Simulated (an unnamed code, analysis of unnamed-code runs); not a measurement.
**Vibrations at H_i in MgB2C2 (Pnnm)**

Which modes are local to H_i in MgB2C2 (Pnnm), and how do they shift with mass?

Method: plane-wave PAW DFT, PBEsol; finite-displacement force constants among the atoms nearest to a defect, the others at rest; PAW set soft_1, in the unnamed code.

## Step 1: Set-up

The cell holds 61 atoms: 12 Mg, 24 B, 24 C and 1 H. Cell: a = 8.528 Å, b = 8.528 Å, c = 8.298 Å, α = 90.0°, β = 90.0°, γ = 65.6°. It derives from MgB2C2 (space group Pnnm). Nearest the centre at fractional (0.369, 0.816, 0.500): C34 at 1.03 Å, H61 at 1.16 Å, B49 at 1.49 Å, B29 at 1.50 Å, C59 at 2.00 Å, C39 at 2.00 Å, B27 at 2.11 Å, Mg22 at 2.33 Å. The cell carries charge +1.

The cell's shortest repeat is 8.3 Å.

## Step 2: Vibrational modes, charge +1

Displacing only the atoms next to the defect is far cheaper than the whole cell and serves for modes that stay there; each atom costs up to six self-consistent solves.

The 6 atoms nearest to the defect's light atom are displaced in turn, the others stay at rest.

File phon.qp1/input.yaml:

```yaml
crystal:
  lattice:
    - [4.61713647, 7.17054466, 0.0]
    - [-4.61713647, 7.17054466, 0.0]
    - [0.0, 0.0, 8.29776874]
  atoms:
    - { symbol: Mg, position: [0.00058365375, 0.50357674614, 0.16633670688] }
    - { symbol: Mg, position: [0.50115145393, 0.00333525463, 0.16537176128] }
    - { symbol: Mg, position: [0.00042093803, 0.00327684616, -0.00019480717] }
    - { symbol: Mg, position: [0.49499998125, 0.50589196951, -0.00019526974] }
    - { symbol: B, position: [0.30567631906, 0.4273071452, 0.16650227515] }
    - { symbol: B, position: [0.80612119509, 0.92687848992, 0.1661806471] }
    - { symbol: B, position: [0.19482546565, 0.07911192808, 0.16579648557] }
    - { symbol: B, position: [0.69371995591, 0.57812581863, 0.16575997933] }
    - { symbol: B, position: [0.42510287162, 0.81014562375, -0.00019464618] }
    - { symbol: B, position: [0.92625660207, 0.309348499, -0.00019453116] }
    - { symbol: B, position: [0.07563213206, 0.69747125305, -0.00019400807] }
    - { symbol: B, position: [0.57567333481, 0.19609649414, -0.00019445418] }
    - { symbol: C, position: [0.00337586345, 0.22154771687, 0.16651937642] }
    - { symbol: C, position: [0.50226139558, 0.72060598094, 0.16609517954] }
    - { symbol: C, position: [0.49777145323, 0.28389957548, 0.16616899186] }
    - { symbol: C, position: [0.99840668905, 0.78566225169, 0.16649210684] }
    - { symbol: C, position: [0.21746402476, 0.50484654468, -0.00019440009] }
    - { symbol: C, position: [0.7178901928, 0.00441160429, -0.00019380965] }
    - { symbol: C, position: [0.28299388608, 1.00102218445, -0.00019432802] }
    - { symbol: C, position: [0.78266253802, 0.50207479311, -0.00019450037] }
    - { symbol: Mg, position: [-0.00133770096, 0.50667752144, 0.49980666165] }
    - { symbol: Mg, position: [0.49468602261, 0.01272278644, 0.49980645905] }
    - { symbol: Mg, position: [-0.00219676382, 0.00424210633, 0.3323892782] }
    - { symbol: Mg, position: [0.51039153754, 0.48924767904, 0.32687513006] }
    - { symbol: B, position: [0.3065698647, 0.42775962125, 0.499806779] }
    - { symbol: B, position: [0.80561451737, 0.92664828214, 0.49980587248] }
    - { symbol: B, position: [0.1941431839, 0.07795671027, 0.49980596023] }
    - { symbol: B, position: [0.69200836401, 0.56907308042, 0.49980572058] }
    - { symbol: B, position: [0.42292064496, 0.81239664904, 0.32777632647] }
    - { symbol: B, position: [0.92674742733, 0.30868196845, 0.33334210851] }
    - { symbol: B, position: [0.07612054964, 0.6980212711, 0.33290742943] }
    - { symbol: B, position: [0.57589276957, 0.19484251912, 0.33273925397] }
    - { symbol: C, position: [0.00455099152, 0.22151232169, 0.49980611145] }
    - { symbol: C, position: [0.48864030119, 0.71418689847, 0.49980619418] }
    - { symbol: C, position: [0.49940475413, 0.28455770435, 0.49980599996] }
    - { symbol: C, position: [0.99932920027, 0.78659067541, 0.49980578823] }
    - { symbol: C, position: [0.21860932805, 0.50557671309, 0.33329471449] }
    - { symbol: C, position: [0.71709025044, 0.00275526604, 0.33323697726] }
    - { symbol: C, position: [0.28302996627, 1.00111034091, 0.33273133566] }
    - { symbol: C, position: [0.77962666988, 0.49927940723, 0.33371612526] }
    - { symbol: Mg, position: [0.00058096836, 0.50358059894, 0.83327414] }
    - { symbol: Mg, position: [0.50114790445, 0.00333928234, 0.83423915763] }
    - { symbol: Mg, position: [-0.00219500762, 0.00424016073, 0.66722323192] }
    - { symbol: Mg, position: [0.51040168139, 0.48924148622, 0.6727372564] }
    - { symbol: B, position: [0.30567549731, 0.42730854168, 0.83310852288] }
    - { symbol: B, position: [0.80611943522, 0.92687784366, 0.83343091635] }
    - { symbol: B, position: [0.19482495781, 0.07911249511, 0.83381498749] }
    - { symbol: B, position: [0.69371970342, 0.57812720438, 0.83385115759] }
    - { symbol: B, position: [0.42291807844, 0.81239635875, 0.67183567676] }
    - { symbol: B, position: [0.92674490454, 0.30868062737, 0.66626995254] }
    - { symbol: B, position: [0.0761205161, 0.6980208182, 0.66670437425] }
    - { symbol: B, position: [0.57589177407, 0.19484193559, 0.66687238282] }
    - { symbol: C, position: [0.0033756135, 0.22154933813, 0.83309213708] }
    - { symbol: C, position: [0.50226144176, 0.72060689059, 0.83351593598] }
    - { symbol: C, position: [0.49777001479, 0.28389938212, 0.8334422193] }
    - { symbol: C, position: [0.99840454658, 0.78566085369, 0.83311972316] }
    - { symbol: C, position: [0.21860697167, 0.50557556506, 0.66631718822] }
    - { symbol: C, position: [0.71708894662, 0.00275421419, 0.66637417528] }
    - { symbol: C, position: [0.28302961575, 1.00111083595, 0.66688059754] }
    - { symbol: C, position: [0.77962702906, 0.49927945236, 0.66589582282] }
    - { symbol: H, position: [0.37157551675, 0.67917816214, 0.49981202048] }
  host:
    repeats: [1, 1, 3]
    atoms:
      - { symbol: Mg, position: [0.0, 0.5, 0.5] }
      - { symbol: Mg, position: [0.5, 0.0, 0.5] }
      # ... 18 more atoms of the perfect host
total_charge: 1
basis:
  ecutwfc: 420
  xc_grid: 2
hamiltonian:
  xc: pbesol
  pseudopotentials: { kind: paw, paw: { folder: soft_1 }, xc_functional: pbe }
kpoints:
  mp_grid: { grid: [1, 1, 1] }
scf:
  occupations: { method: fermi_dirac, width: 0.01 }
  max_iter: 100
output: {}
checkpoint:
  read: "../qp1.relax_smeared.run"
  write: "../phon.qp1.run"
  compress: false
  write_wavefunctions: false
  write_every: 100000
phonons:
  supercell: [1, 1, 1]
  displaced_sites: [23, 28, 33, 43, 48, 60]
```

Launch:

```sh
$ dft run input.yaml --threads 4 --pin off --max-ram 7536MiB --backend cpu --events-out ev --progress --plain --runs-dir out
```

Numbers of over 12 decimals in the logs are rounded to 6 here.

Output:

```text
[... repeated set-up lines and file paths are left out, and long positions are rounded to six places ...]
Warning: the atoms were moved onto the symmetric positions of the space group found under crystal.symmetry.tolerance 1.0e-5 (fractional; [...]
Warning: checkpoint.read: the run can stay near the saved state's solution: 16 site(s) moved relative to the saved geometry (max |Δs| = 6.110e-6 fractional); [...]
Engine: dft, aarch64-unknown-linux-gnu
Pseudopotentials: kind: paw
Pseudopotential: Mg, paw, valence charge 10, recommended cutoff 420 eV (normal), soft_1/Mg.paw
Pseudopotential: B, paw, valence charge 3, recommended cutoff 420 eV (normal), soft_1/B.paw
Pseudopotential: C, paw, valence charge 4, recommended cutoff 420 eV (normal), soft_1/C.paw
Pseudopotential: H, paw, valence charge 1, recommended cutoff 420 eV (normal), soft_1/H.paw
Functional definition: PBEsol
  exchange = pbesol_x
  correlation = pbesol_c
Crystal: 61 atoms, lattice volume = 549.435 Å³
Basis set: ecut = 420 eV, 10723 PW (Γ), exchange–correlation on 120×120×120 points (8 copies of the dense FFT grid, shifted against one another)
Bands: 205, of which v1, the nominal top of the filled ones, is band 144 counted from 1 (143 counted from 0)
Symmetry: 2 space group operations
k-points: 1
Non-local potential: Mg, projectors of the file, l = 0: 3, l = 1: 2, l = 2: 1
Non-local potential: B, projectors of the file, l = 0: 2, l = 1: 2, l = 2: 1
Non-local potential: C, projectors of the file, l = 0: 2, l = 1: 2, l = 2: 1
Non-local potential: H, projectors of the file, l = 0: 2, l = 1: 1
PAW form: soft (Blöchl's): semilocal exchange-correlation on the pseudo side does not see the compensation charge
PAW frozen core: Mg, regenerated for the run's functional, and the local potential with it (the file was generated under x = pbe(κ = 0.804, μ = 0.219515), c = pbe(β = 0.066725))
PAW frozen core: B, regenerated for the run's functional, and the local potential with it (the file was generated under x = pbe(κ = 0.804, μ = 0.219515), c = pbe(β = 0.066725))
PAW frozen core: C, regenerated for the run's functional, and the local potential with it (the file was generated under x = pbe(κ = 0.804, μ = 0.219515), c = pbe(β = 0.066725))
PAW one-centre angular grid: Mg, 110 points (default); XC on 64 Gauss nodes
PAW one-centre angular grid: B, 110 points (default); XC on 64 Gauss nodes
PAW one-centre angular grid: C, 110 points (default); XC on 64 Gauss nodes
PAW one-centre angular grid: H, 110 points (default); XC on 64 Gauss nodes
Initial density: read from a saved state, or passed on in memory by an earlier SCF of this step, an earlier step, the calling program or the single point that the run made first, carried with its atoms to this geometry
Initial wavefunctions: pseudopotential atomic-orbital guess
Functional: x = pbesol(κ = 0.804, μ = 0.123457), c = pbesol(β = 0.046)
iter 1 solved again at ethr=9.82e-8 eV; its pass at ethr=3.10e-3 eV (dr2=2.83e-4 eV) is discarded
SCF iter   1: F=—  HF=-32561.795969 eV  |F-HF|=—  |Δ(HF+E_count)|=         —  Δρ=2.05e-6  dr2=2.12e-8  ethr=9.82e-8  ⟨swp⟩=6.0  Hψ=1608  notcnv=0
eigensolver tolerance schedule: the retry pair's looser diagonalisation over-reported the residual by 13320.45 of it (diagonalisation noise at 0.73 of the residual, at the tolerance the schedule requests for it); [...]
preconditioner: auto → Resta (q_TF=auto, 2.450 Å⁻¹)  ε∞=4.2  [insulator: Δε(μ)=1.356 eV  Ē_g=12.215 eV  σ=0.010 eV  W_gap=1.00  n_scr=148 (ndim 8)  ℏωp=22.0 eV  f_vac=0.002  D(μ)=0.00/eV (n_scr^D=0)  ε∞_Penn≈4.2]
SCF iter   2: F=—  HF=-32561.796050 eV  |F-HF|=—  |Δ(HF+E_count)|=   8.11e-5  Δρ=1.22e-6  dr2=7.25e-9  ethr=7.37e-12  ⟨swp⟩=4.0  Hψ=488  notcnv=0
SCF iter   3: F=—  HF=-32561.796050 eV  |F-HF|=—  |Δ(HF+E_count)|=  8.55e-10  Δρ=6.22e-7  dr2=2.12e-9  ethr=2.52e-12  ⟨swp⟩=1.0  Hψ=205  notcnv=0
[...]
SCF 9 converged in 5 iterations: F = -32561.795969 eV  dr2 = 8.17e-13
[...]
SCF 10 converged in 8 iterations: F = -32561.795953 eV  dr2 = 9.82e-13
[...]
SCF 11 converged in 5 iterations: F = -32561.795947 eV  dr2 = 8.10e-13
[...]
SCF 12 converged in 7 iterations: F = -32561.796002 eV  dr2 = 5.14e-12
[...]
SCF 13 converged in 4 iterations: F = -32561.795999 eV  dr2 = 4.24e-12
[...]
SCF 14 converged in 8 iterations: F = -32561.795953 eV  dr2 = 9.27e-13
[...]
SCF 15 converged in 5 iterations: F = -32561.795948 eV  dr2 = 8.50e-13
[...]
SCF 16 converged in 8 iterations: F = -32561.796034 eV  dr2 = 5.92e-13
[...]
SCF 17 converged in 4 iterations: F = -32561.796035 eV  dr2 = 3.93e-12
[...]
SCF 18 converged in 7 iterations: F = -32561.796020 eV  dr2 = 4.55e-12
[...]
SCF 19 converged in 4 iterations: F = -32561.796012 eV  dr2 = 4.65e-12
[...]
SCF 20 converged in 7 iterations: F = -32561.796015 eV  dr2 = 4.78e-12
[...]
SCF 21 converged in 4 iterations: F = -32561.796012 eV  dr2 = 3.95e-12
SCF converged after 5 iterations
Free energy (F): -32561.796050 eV
Harris-Foulkes:  -32561.796050 eV  (|F-HF|=0.00e0)
Internal energy: -32561.796050 eV  (E = F + TS)
E sigma→0 (E₀):  -32561.796050 eV
Fermi energy:    8.803774 eV
--- Per-component energies (eV) ---
  E_band       = -3652.855549
  E_kinetic    = 4162.729568
  E_local      = -23544.080755  (includes V_loc(G=0)·N_el)
  E_nonlocal   = 3095.710720
  E_hartree    = 8059.296045
  E_xc         = -2238.408320
  E_vxc        = -2745.600214  (∫ρ·V_xc dr)
  E_paw        = -7576.252083  (= ΣΔE_a)
  E_vpaw       = -740.205202  (= ΣTr[D̂ρ^β])
  E_aug_tail   = -0.001926  (compensation charges beyond the density's cutoff)
  E_ewald      = -14522.355120
  E_core_change = 1.565821  (= ΣΔE_core)
  E_smearing   = -0.000000  (= −TS)
  E_closure    = 0.000000  (closes the sum)
  E_deformation_potential = 16.638255  (in the stress; not in F)
  Σ components = -32561.796050   (vs F -32561.796050, Δ=0.00e0)
--- Forces (eV/Å), atoms counted from 1 ---
  atom   1  Mg     0.00003493     0.00020042    -0.00001159
  atom   2  Mg     0.00189145    -0.00100365     0.00002470
  [... 19 atoms left out ...]
  atom  22  Mg    -0.00228996     0.00217784     0.00000000
  [... 4 atoms left out ...]
  atom  27  B      0.00078143    -0.00256530     0.00000000
  atom  28  B      0.00057991     0.00040499     0.00000000
  atom  29  B      0.00116739     0.00061246     0.00090816
  [... 4 atoms left out ...]
  atom  34  C     -0.00202435    -0.00298760     0.00000000
  [... 4 atoms left out ...]
  atom  39  C      0.00015479     0.00096388     0.00015338
  [... 4 atoms left out ...]
  atom  44  Mg    -0.00008485     0.00151873    -0.00054482
  [... 4 atoms left out ...]
  atom  49  B      0.00116739     0.00061246    -0.00090816
  [... 9 atoms left out ...]
  atom  59  C      0.00015479     0.00096388    -0.00015338
  [... 1 atom left out ...]
  atom  61  H     -0.00007899     0.00117436     0.00000000
  max |Σ_I F_I| component: 2.40e-6 eV/Å
--- Band table (eV) ---
  k-point 0: bands = ["-66.8311", "-66.8287", "-66.8082", "-66.6993", [... 197 left out ...] "16.9351", "16.9664", "17.0023", "17.0308"]
--- Phonons: 20 displaced members + reference (amplitude 0.0025 Å, Σ member SCF iterations 119) ---
  symmetry images taken by strict's conditions (phonons.symmetry_images: auto; settled by no image being taken that strict refuses)
  force constants formed among 6 of 61 sites (Mg 23, B 28, C 33, Mg 43, B 48, H 60); the other 55 at rest. The modes move the named sites alone.
  the frequencies, the zero-point energy and the sums are of the block with the acoustic sum rule laid on its rows. Row sums over every site: 2.4e-4 eV/Å² at the most
  transpose residual: 9.0e-5 eV/Å²
  largest component of a force at the reference: 3.0e-3 eV/Å on a named site, 2.6e-3 eV/Å on a site at rest
  frequencies among the named sites at Γ of the cell (cm⁻¹): 197.52 221.93 318.37 343.09 350.65 362.18 389.20 539.26 625.18 637.80 686.72 830.51 869.45 932.99 938.71 1008.41 1033.92 2485.09
  unstable modes among the named sites: 0
  frequencies as built, with no sum rule (cm⁻¹): 197.52 221.93 318.37 343.10 350.65 362.18 389.20 539.26 625.18 637.80 686.72 830.51 869.47 933.00 938.71 1008.41 1033.92 2485.10
  zero-point energy: 0.791701 eV/cell   skipped modes (ω ≤ 0): 0
  not written: the harmonic force-constant file, the file of eigenvectors (these modes' are written with the force constants), the density of states and the dispersion, which are of every site
```

Run time: 42 s. Hardware: 4 threads of Arm Neoverse V2, shared host; peak memory 0.7 GiB.

Frequencies (cm⁻¹): 198, 222, 318, 343, 351, 362, 389, 539, 625, 638, 687, 831, 869, 933, 939, 1008, 1034, 2485.

The highest modes, neighbours within 0.3 cm⁻¹ together, with the atoms that hold the largest share of the mass-weighted motion:

```
mode (cm⁻¹)  modes    mostly on  share
       2485      1          H61   0.93
       1034      1  C34 and 2 B   0.85
       1008      1    2 B atoms   0.77
        939      1    2 B atoms   0.76
        933      1    2 B atoms   0.89
        869      1          H61   0.71
        831      1          H61   0.48
        687      1          C34   0.65
        638      1    2 B atoms   0.70
        625      1          C34   0.49
        539      1    2 B atoms   0.87
        389      1   2 Mg atoms   0.84
```

Displacements in the mode at 2485 cm⁻¹, the longest set to 1:

```
atom      x      y     z
 H61   0.34   0.94  0.00
 C34  -0.03  -0.07  0.00
```

The same force constants with one atom's mass changed (harmonic; one of equivalent atoms and modes; a selection: the three modes with most weight on each atom were tried, and rows pass where the shift fits the atom's share). 0.113 u is the muon, whose zero-point motion makes the harmonic value poor.

```
atom  mass (u)  new mass (u)  mode (cm⁻¹)  with the new mass (cm⁻¹)  old over new
 B49    10.810        10.013         1008                      1027         0.982
 B49    10.810        10.013          539                       548         0.985
 C34    12.011        13.003          687                       669         1.026
 C34    12.011        13.003          625                       613         1.021
 C34    12.011        13.003          343                       337         1.019
 C34    12.011        14.003          687                       653         1.052
 C34    12.011        14.003          625                       600         1.041
 C34    12.011        14.003          343                       330         1.041
 H61     1.008         0.113         2485                      7180         0.346
 H61     1.008         2.014         2485                      1821         1.364
 H61     1.008         2.014          870                       738         1.178
 H61     1.008         3.016         2485                      1542         1.612
```

## Step 3: What came out

| Quantity | Value |
| --- | --- |
| atoms displaced | 6 |
| highest modes | 2485, 1034, 1008, 939 cm⁻¹ |
| highest mode lies on | H61, share 0.93 |

What this shows: The highest mode among the displaced atoms lies at 2485 cm⁻¹, with a share of 0.93 on H61. More than 3 % above the host's highest zone-centre mode (1251 cm⁻¹, from a linear-response run of the host's unit cell, which may be at another functional or a lower cutoff, so it is good to some per cent) lie 2485 cm⁻¹ (H61). A mode above the host's spectrum can't spread into the crystal, and holding atoms can only lower the highest mode, so that one is local unless the host has higher modes off the zone centre. In the relaxed cell the nearest neighbours of H61 are C34 at 1.15 Å, B49 at 1.98 Å and B29 at 1.98 Å. Deuterium moves the 2485 cm⁻¹ mode to 1821 cm⁻¹, a ratio of 1.364 against √2 = 1.414 for a hydrogen on a fixed wall. These values are harmonic: anharmonicity lowers a free stretch of hydrogen by some per cent, and for hydrogen in a short hydrogen bond or a bridge it is much larger. Limits: harmonic modes at zero temperature, the far atoms held, one cell of 61 atoms sampled at the zone centre, and PBEsol's own bond lengths, which move frequencies by a few per cent.

[Logs are printed without paths, hosts, clocks, repeated set-up lines and the standing remarks that a program may print on its own settings, such as how far it seeks lower states.]

[Hosts, paths, dates, database ids (printed as entryN), source tags and the programs' standing remarks are cut or masked in the printed files.]

[For some hosts the program warned that the k-mesh of the response run may be too coarse for force constants and the static dielectric constant; such warnings are not shown here.]
